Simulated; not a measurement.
# Charge state −1 of Cu_Zn in ZnO (P6_3mc), part 2 of 2

Wanted: the geometry of Cu_Zn at charge −1 in ZnO (P6_3mc), and the states that it brings. We take a cell of 72 host atoms with 1 Zn taken out and 1 Cu put in.

Plane-wave PAW DFT, r2SCAN; relaxation and single points of a defect supercell at fixed charge in a uniform background.

So far: Starting point; Geometry, r2SCAN.

## (3) Single point

Level of this step: plane-wave PAW DFT, r2SCAN; single point of a charged defect supercell on the structure relaxed with r2SCAN; PAW set soft_1.

Defect states can disperse in a cell of this size, so the energy is taken again at a 2×2×2 shifted mesh, on the relaxed structure. This run also reports how far each state near the gap is spread, and the spin density at the nuclei.

The sampling is now a 2×2×2 shifted mesh.

File qm1_M2.point/input.yaml:

```yaml
crystal:
  checkpoint: "../qm1_M2.relax.run"
  host: checkpoint
total_charge: -1
basis:
  ecutwfc: 500
  xc_grid: 2
hamiltonian:
  xc: r2scan
  pseudopotentials: { kind: paw, paw: { folder: soft_1 } }
kpoints:
  mp_grid: { grid: [2, 2, 2], shift: [0.5, 0.5, 0.5] }
magnetization:
  spin_polarized: true
  initial_magnetization: 2
  spin_locking: { lock_magnetization: hard }
scf:
  occupations: { method: fermi_dirac, width: 0.01 }
  max_iter: 80
output:
  forces: true
  eigenvalues: true
  charged_corrections:
    epsilon: [5.3, 5.3, 5.34]
    static_epsilon: [10.07, 10.07, 10.93]
    defect_position: [0.444444, 0.555556, 0.500209]
  eigenstates: { localisation: true }
  populations: true
  efg: {}
  band_densities: [{ bands: [v1, v1] }, { bands: [c1, c1] }]
  write_density: true
  write_potential: true
  volumetric_format: npy
checkpoint:
  read: "../qm1_M2.relax.run"
  write: "../qm1_M2.point.run"
  compress: false
  write_wavefunctions: false
  write_every: 100000
```

Started as:

```console
$ dft run input.yaml --threads 8 --pin off --max-ram 15073MiB --backend cpu --events-out ev --progress --plain --runs-dir out
```

Numbers of over 12 decimals in the logs are rounded to 6 here.

The program printed:

```text
[...]
crystal.checkpoint: the structure is that of <dir>, a `relax` run, at its step 6: its result, under r2scan at a charge of -1 e; 72 atoms read, 0 with a starting moment; crystal.structure_sha256 for this input is
[...]
Crystal: 72 atoms, lattice volume = 850.248 Å³
Basis set: ecut = 500 eV, 21561 PW (Γ), exchange–correlation on 144×144×160 points (8 copies of the dense FFT grid, shifted against one another)
Bands: 401, of which v1, the nominal top of the filled ones, is band 328 counted from 1 (327 counted from 0)
Symmetry: 1 space group operations
[...]
k-points: 4 of 8 (time reversal used)
[...]
Stability of the state it starts from, as read at its close in the collinear treatment: not read, because the mixer in use, unlike msr1, does not test its closes by its own steps (another_mixer); its run was given moments
Starting moments: Σ|m| = 2 μB on 72 of 72 sites; this step starts from the density that it was given
[...]
SCF iter  12: F=-143511.283620 eV  HF=-143511.283620 eV  |F-HF|=3.89e-8  |Δ(HF+E_count)|=   2.25e-7  Δρ=1.81e-6 (↑1.34e-6 ↓1.81e-6)  dr2=2.60e-8  dr2_τ=2.18e-10  dr2_m=7.10e-10  M=2.000 μB ∫|m|=2.052 μB  ethr=8.76e-12  ⟨swp⟩=8.5  Hψ=19395  notcnv=0
SCF 1 converged in 12 iterations: F = -143511.283620 eV  dr2 = 2.60e-8
[...]
this state was not tested for a lower state beside it, because the mixer in use, unlike msr1, does not test its closes by its own steps (another_mixer; see scf.mixing.algorithm and scf.lower_state_search)
SCF converged after 12 iterations
Magnetization: 2.0000 μB (329.0000 up, 327.0000 down)
Absolute magnetization: 2.0606 μB (∫|ρ↑−ρ↓|, with the PAW one-centre terms)
[...]
Per-site moments (μB) at R_I (Å): [(0.00213394, 0.812632), (0.00236812, 0.812863), (0.00980387, 0.811556), [... 69 left out ...]
Free energy (F): -143511.283620 eV
[...]
Internal energy: -143511.283620 eV  (E = F + TS)
E sigma→0 (E₀):  -143511.283620 eV
Fermi energy:    8.727157 (↑ 9.914037, ↓ 7.639883) eV
[...]
--- Forces (eV/Å), atoms counted from 1 ---
  atom   1  Zn    -0.00663034     0.00680474     0.00610436
  atom   2  Zn     0.00841973    -0.00509913     0.00462686
  [... 6 atoms left out ...]
  atom   9  Zn    -0.00944984     0.01028526     0.00456717
  [... 1 atom left out ...]
  atom  11  O     -0.01645473     0.00688448    -0.01021280
  [... 1 atom left out ...]
  atom  13  Zn    -0.01017675     0.00970065     0.00460506
  [... 19 atoms left out ...]
  atom  33  Zn    -0.00690671     0.00725119     0.01383454
  [... 1 atom left out ...]
  atom  35  O      0.00454918     0.00065261    -0.00657442
  [... 1 atom left out ...]
  atom  37  Zn    -0.00653667     0.00555491     0.00963185
  atom  38  Cu     0.00078885     0.00313852     0.01106553
  [... 1 atom left out ...]
  atom  40  O      0.01414051    -0.01618896    -0.00050799
  atom  41  Zn    -0.01225366     0.00477487    -0.00069346
  [... 1 atom left out ...]
  atom  43  O     -0.00975086     0.01092600    -0.01526236
  [... 29 atoms left out ...]
  max |Σ_I F_I| component: 4.96e-3 eV/Å
--- PAW observables at the nuclei: V_zz in 10²¹ V/m², potentials from the cell's mean, atoms counted from 1 ---
  [... 16 lines on atoms farther from the defect left out ...]
  atom   9  Zn V_zz =    +0.328960   η = 0.5745   by run symmetry: allowed
            electrostatic potential = -3945.752946 V   contact ρ = 169866.397661 e/Å³   contact ρ_s (e/Å³): all electrons +0.708406, valence +0.711401
  [... 2 lines on atoms farther from the defect left out ...]
  atom  11  O  V_zz =    +1.303656   η = 0.8349   by run symmetry: allowed
[...]
atom  13  Zn V_zz =    -1.143646   η = 0.6660   by run symmetry: allowed
[...]
atom  33  Zn V_zz =    +0.293720   η = 0.4562   by run symmetry: allowed
[...]
atom  35  O  V_zz =    +1.297309   η = 0.8213   by run symmetry: allowed
[...]
atom  37  Zn V_zz =    -1.231855   η = 0.6591   by run symmetry: allowed
[...]
atom  38  Cu V_zz =   +27.701129   η = 0.1612   by run symmetry: allowed
[...]
atom  40  O  V_zz =    +3.969818   η = 0.0207   by run symmetry: allowed
[...]
atom  41  Zn V_zz =    +0.383123   η = 0.4298   by run symmetry: allowed
[...]
atom  43  O  V_zz =    +1.319438   η = 0.6922   by run symmetry: allowed
[...]
F Makov-Payne    = n/a  (the rows are of the electrons' constant alone; dft place-levels tells what screens the charge)
[...]
--- Band table (eV; the first three rows and the last of 8) ---
[...]
[... further k-points left out ...]
--- Löwdin populations: 72 sites ---
  site symbol       q [e]    m [muB]
     0     Zn     10.5369     0.0164
     1     Zn     10.5376     0.0172
  [... 6 atoms left out ...]
     8     Zn     10.5356     0.0173
  [... 1 atom left out ...]
    10      O      7.2868     0.0554
  [... 1 atom left out ...]
    12     Zn     10.5344     0.0174
  [... 19 atoms left out ...]
    32     Zn     10.5352     0.0170
  [... 1 atom left out ...]
    34      O      7.2907     0.0483
  [... 1 atom left out ...]
    36     Zn     10.5347     0.0175
    37     Cu     17.8084     0.6627
  [... 1 atom left out ...]
    39      O      7.2039     0.1942
    40     Zn     10.5357     0.0175
  [... 1 atom left out ...]
    42      O      7.2827     0.0626
  [... 29 atoms left out ...]
  spilling = 0.009180 (of n_electrons = 656.000000)
--- Band densities, each state counted as filled ---
  window                                       electrons  max residual (eV)  cut levels
  bands: [v1, v1]                    1.000000 + 1.000000             9.0e-5           0
  bands: [c1, c1]                    1.000000 + 1.000000             1.4e-5           0
```

It took 4.5 min on 8 threads of Arm Neoverse V2, shared host; peak memory 10 GiB.

Reading the cycles: dr2 is the Hartree energy of the density residual (eV), the measure of convergence; HF is the Harris–Foulkes estimate of the energy, which meets the free energy F at convergence.

Under r2SCAN at a 2×2×2 shifted mesh the largest force component on this structure is 0.02 eV/Å.

States next to the filling edge at the first k-point, on the run's own zero (eigenstates.tsv). The participation number counts the atoms that a state is spread over, of 72; bands count from 0.

| spin | band | energy (eV) | occupation | participation | largest share on | share |
| --- | --- | --- | --- | --- | --- | --- |
| down | 321 | 6.529 | 1.00 | 54.6 | O16 | 0.04 |
| down | 322 | 6.553 | 1.00 | 42.1 | Cu38 | 0.09 |
| down | 323 | 6.660 | 1.00 | 56.5 | O51 | 0.03 |
| down | 324 | 6.706 | 1.00 | 55.7 | Cu38 | 0.04 |
| down | 325 | 7.206 | 1.00 | 3.0 | Cu38 | 0.56 |
| down | 326 | 7.291 | 1.00 | 3.6 | Cu38 | 0.50 |
| down | 327 | 7.937 | 0.00 | 2.1 | Cu38 | 0.68 |
| down | 328 | 9.584 | 0.00 | 71.3 | O15 | 0.02 |
| down | 329 | 10.460 | 0.00 | 59.6 | Zn58 | 0.02 |
| down | 330 | 10.472 | 0.00 | 59.4 | Zn34 | 0.02 |
| down | 331 | 10.754 | 0.00 | 70.6 | O4 | 0.02 |
| up | 323 | 6.519 | 1.00 | 52.1 | Cu38 | 0.05 |
| up | 324 | 6.645 | 1.00 | 51.9 | Cu38 | 0.05 |
| up | 325 | 6.665 | 1.00 | 56.7 | Cu38 | 0.04 |
| up | 326 | 6.835 | 1.00 | 6.8 | Cu38 | 0.34 |
| up | 327 | 6.975 | 1.00 | 8.2 | Cu38 | 0.29 |
| up | 328 | 9.533 | 1.00 | 71.3 | O15 | 0.02 |
| up | 329 | 10.415 | 0.00 | 60.0 | Zn58 | 0.02 |
| up | 330 | 10.421 | 0.00 | 59.9 | O15 | 0.02 |
| up | 331 | 10.700 | 0.00 | 70.7 | O4 | 0.02 |
| up | 332 | 11.337 | 0.00 | 57.1 | O67 | 0.03 |
| up | 333 | 11.342 | 0.00 | 57.1 | O56 | 0.03 |

Under r2SCAN at the first k-point of a 2×2×2 shifted mesh, the highest filled state is spin up, spread over 71 of 72 atoms, and the lowest empty one, 1.60 eV below it, is spin down, spread over 2 of 72 atoms.

Löwdin populations of the atoms near the centre, and their excess over far atoms of the same element, which can also hold differences between inequivalent host sites (the log counts sites from 0):

| atom | distance from the centre (Å) | electrons | excess |
| --- | --- | --- | --- |
| Cu38 | 0.04 | 17.808 | - |
| O40 | 1.93 | 7.204 | -0.119 |
| O11 | 1.98 | 7.287 | -0.036 |
| O43 | 1.99 | 7.283 | -0.040 |
| O35 | 1.99 | 7.291 | -0.033 |
| Zn41 | 3.18 | 10.536 | -0.001 |
| Zn9 | 3.19 | 10.536 | -0.002 |
| Zn33 | 3.19 | 10.535 | -0.002 |

The largest moments in the atoms' spheres: Cu38 0.67, O40 0.13, O43 0.05, O11 0.05, O35 0.04, O39 0.02 μB.

Isotropic hyperfine couplings from the contact spin densities (Fermi contact term with core polarisation, no dipolar part), the largest:

| atom | isotope | distance from the centre (Å) | contact spin density (e/Å³) | A (MHz) |
| --- | --- | --- | --- | --- |
| O40 | 17O | 1.93 | 0.935 | -42.0 |
| Cu38 | 63Cu | 0.04 | -0.365 | -32.1 |
| O43 | 17O | 1.99 | 0.512 | -23.0 |
| O39 | 17O | 4.93 | 0.490 | -22.0 |
| O15 | 17O | 4.94 | 0.489 | -22.0 |
| O11 | 17O | 1.98 | 0.488 | -21.9 |
| O47 | 17O | 4.94 | 0.486 | -21.8 |
| O36 | 17O | 3.22 | 0.460 | -20.6 |
| O35 | 17O | 1.99 | 0.459 | -20.6 |
| O63 | 17O | 6.74 | 0.458 | -20.6 |

Spin density in the ac plane at fractional y = 0.556, through the centre, with atoms of Zn and O and Cu within 0.45 Å of it.

Values in e/Å³, 13 rows by 16 columns, each cell a mean:
```
0.0 0.0 0.0 0.0 0.0 0.0 0.0 0.0 0.0 0.0 0.0 0.0 0.0 0.0 0.0 0.0
0.0 0.0 0.0 0.0 0.0 0.0 0.0 0.0 0.0 0.0 0.0 0.0 0.0 0.0 0.0 0.0
0.0 0.0 0.0 0.0 0.0 0.0 0.0 0.0 0.0 0.0 0.0 0.0 0.0 0.0 0.0 0.0
0.0 0.0 0.0 0.0 0.0 0.0 0.1 0.1 0.0 0.0 0.0 0.0 0.0 0.0 0.0 0.0
0.0 0.0 0.0 0.0 0.0 0.0 0.1 0.2 0.0 0.0 0.0 0.0 0.0 0.0 0.0 0.0
0.0 0.0 0.0 0.0 0.0 0.0 0.1 0.4 0.0 0.0 0.0 0.0 0.0 0.0 0.0 0.0
0.0 0.0 0.0 0.0 0.0 0.0 0.4 1.4 0.0 0.0 0.0 0.0 0.0 0.0 0.0 0.0
0.0 0.0 0.0 0.0 0.0 0.0 0.1 0.2 0.0 0.0 0.0 0.0 0.0 0.0 0.0 0.0
0.0 0.0 0.0 0.0 0.0 0.0 0.0 0.0 0.0 0.0 0.0 0.0 0.0 0.0 0.0 0.0
0.0 0.0 0.0 0.0 0.0 0.0 0.0 0.0 0.0 0.0 0.0 0.0 0.0 0.0 0.0 0.0
0.0 0.0 0.0 0.0 0.0 0.0 0.0 0.0 0.0 0.0 0.0 0.0 0.0 0.0 0.0 0.0
0.0 0.0 0.0 0.0 0.0 0.0 0.0 0.0 0.0 0.0 0.0 0.0 0.0 0.0 0.0 0.0
0.0 0.0 0.0 0.0 0.0 0.0 0.0 0.0 0.0 0.0 0.0 0.0 0.0 0.0 0.0 0.0
```
Columns run along a (9.7 Å), rows up along c (10.4 Å). Atoms in or near the plane, at fractional coordinates: Zn at (0.11, 0.00), O at (0.11, 0.19), Zn at (0.11, 0.50), O at (0.11, 0.69), Zn at (0.44, 0.00), O at (0.44, 0.19), Cu at (0.44, 0.50), O at (0.44, 0.69), Zn at (0.78, 0.00), O at (0.78, 0.19), Zn at (0.78, 0.50), O at (0.78, 0.69).

Valence density in the ac plane at fractional y = 0.556, through the centre, with atoms of Zn and O and Cu within 0.45 Å of it. It is the smooth field of the valence electrons, not physical close to the nuclei.

Ten steps, logarithmic in the rise over the least value, from '_' (0 e/Å³) to '@' (47 e/Å³), each cell a mean:
```
..::**##==..........::**##==..........::**##==........
__....::..____....__....::..____....__....::..____....
______________________________________________________
______________________________________________________
______________________________________________________
__..::::..____..____....::..____..____..::::....__..__
..::==++==..______..::==++--..______..::==++--..______
..--++++==..______..--++++==::______..--++++==::______
__..----::..________::--==::..________..----::..______
____......__________....::..____________......________
__..====--..________::++**==..________..====::..______
..--##%%++..______..==@@@@##::______..--##%%++..______
..::**##==..__..__..--##%%++::__..__..::**##==........
__..::::..____..____..::::..____....__..::::..____....
______________________________________________________
______________________________________________________
______________________________________________________
__..::::..____..____..::::....__..____..::::..____..__
..::==++==..______..::==++==..______..::==++--..______
..--++++==::______..--++++==::______..--++++==::______
__..----::..________..----::..________..----::..______
____......____________......____________......________
__..--==::..________..====--..________..--==::..______
..--##%%**..______..--##%%**..______..--##%%++..______
```
Columns run along a (9.7 Å), rows up along c (10.4 Å). Atoms in or near the plane, at fractional coordinates: Zn at (0.11, 0.00), O at (0.11, 0.19), Zn at (0.11, 0.50), O at (0.11, 0.69), Zn at (0.44, 0.00), O at (0.44, 0.19), Cu at (0.44, 0.50), O at (0.44, 0.69), Zn at (0.78, 0.00), O at (0.78, 0.19), Zn at (0.78, 0.50), O at (0.78, 0.69).

Electrostatic potential energy in the ac plane at fractional y = 0.556, through the centre, with atoms of Zn and O and Cu within 0.45 Å of it. With pseudopotentials it is smooth inside the atoms' cores, unlike the true potential.

Values in eV, 13 rows by 16 columns, each cell a mean:
```
  1 -31 -28   3  10   7 -21 -33  -6  10   9 -10 -35 -17   8  10
 11   9   9  11  11  11   9   8  10  11  11  10   8  10  11  11
  9  11  11   9   5   8  10  11  10   6   7  10  10  10   7   5
  6 -21 -18   6   3   7 -10 -22   2   4   5  -1 -26  -7   6   3
  9 -14 -11  10  10  10  -8 -20   4  10  10   3 -18  -2  10  10
  4 -18 -16   6  11   8 -13 -24   0  11  10  -2 -21  -8   9  11
 -6 -46 -43  -2  10   4 -36 -49 -15  10   9 -22 -50 -32   6  10
  8  -5  -4   9  11  10   0  -6   6  11  11   4  -8   1  10  11
 10  11  11  10   9  10  11  11  11   9   9  11  11  11  10   9
  8  -1   1   7   1   6   3  -3   7   3   4   7  -3   5   5   1
  6 -29 -25   7   8   9 -17 -32   0   8   9  -5 -33 -12   9   8
 10  -1   0  10  11  10   3  -3   8  11  11   7  -4   5  11  11
 -4 -42 -39   0  10   4 -32 -45 -13  10   9 -18 -45 -27   7  10
```
Columns run along a (9.7 Å; values clipped at the 3rd and 97th percentile), rows up along c (10.4 Å). Atoms in or near the plane, at fractional coordinates: Zn at (0.11, 0.00), O at (0.11, 0.19), Zn at (0.11, 0.50), O at (0.11, 0.69), Zn at (0.44, 0.00), O at (0.44, 0.19), Cu at (0.44, 0.50), O at (0.44, 0.69), Zn at (0.78, 0.00), O at (0.78, 0.19), Zn at (0.78, 0.50), O at (0.78, 0.69).

From the caveats of place-levels on the r2SCAN run of this state at a 2×2×2 shifted mesh, each cut to its opening words:

- charge −1 (2 μB): it parts from the run at its places by a charge that spreads by about 4.1 Å along one vector (1.5 Å or more is wide), by its potential at epsilon [5.3, 5.3, [...]
- charge −1 (2 μB): its moments are held at its close (magnetization.spin_locking), by a field of 0.806 eV a Bohr magneton, and its energy and levels are of the state that this [...]
- charge −1 (2 μB): flagged: stability check not made

## (4) Outcome

| Item | Value |
| --- | --- |
| charge | −1 |
| total moment | 2.00 μB, locked in the input |
| energy over the lowest state of this charge, uncorrected | 0.83 eV |
| energy gained in the first finished relaxation of this state as set up | 1.11 eV, from the randomly displaced start |
| largest displacement from the ideal sites | 0.05 Å |
| neighbours of Cu38 | O 1.90, O 1.99, O 2.00, O 2.01, Zn 3.17, Zn 3.17, Zn 3.18, Zn 3.21, Zn 3.22, Zn 3.23 Å |
| move of Cu38 off its site | 0.03 Å |
| highest filled state at the first k-point | spin up, spread over 71 of 72 atoms |
| lowest empty state at the first k-point | 1.60 eV below it, spin down, spread over 2 of 72 atoms |
| largest moment in an atom's sphere | 0.67 μB on Cu38 |

In words: At charge −1 the cell relaxes by 1.11 eV from its start (a figure that depends in part on that start) in its first finished relaxation; after the last one (r2SCAN) atoms stand up to 0.05 Å from the ideal sites; at the first k-point the highest filled state is spread over 71 of 72 atoms and the lowest empty one lies 1.60 eV below it. place-levels (r2SCAN) holds charge −1 at 0 μB (lowest) and 2 μB (0.76 eV over the lowest), and puts (0/−1) at 1.23 eV (with band filling) above the valence top, with a gap of 1.23 eV. Another run of this charge, with another spin or start, lies 0.83 eV lower under r2SCAN at a 2×2×2 shifted mesh, so this is not the ground state. The energy fell by 1.114 eV from the randomly displaced start; against the sites as typed, O40 ends farthest off, by 0.05 Å, once the mean shift is taken out. Keep in mind: r2SCAN makes the gap too small and tends to spread out bound carriers.

[Logs are printed without paths, hosts, clocks, repeated set-up lines and the standing remarks that a program may print on its own settings, such as how far it seeks lower states.]

[Hosts, paths, dates, database ids (printed as entryN), source tags and the programs' standing remarks are cut or masked in the printed files.]

[A defect's name tells the site on which it was built; relaxed atoms can leave that site.]

[For some hosts the program warned that the k-mesh of the response run may be too coarse for force constants and the static dielectric constant; such warnings are not shown here.]
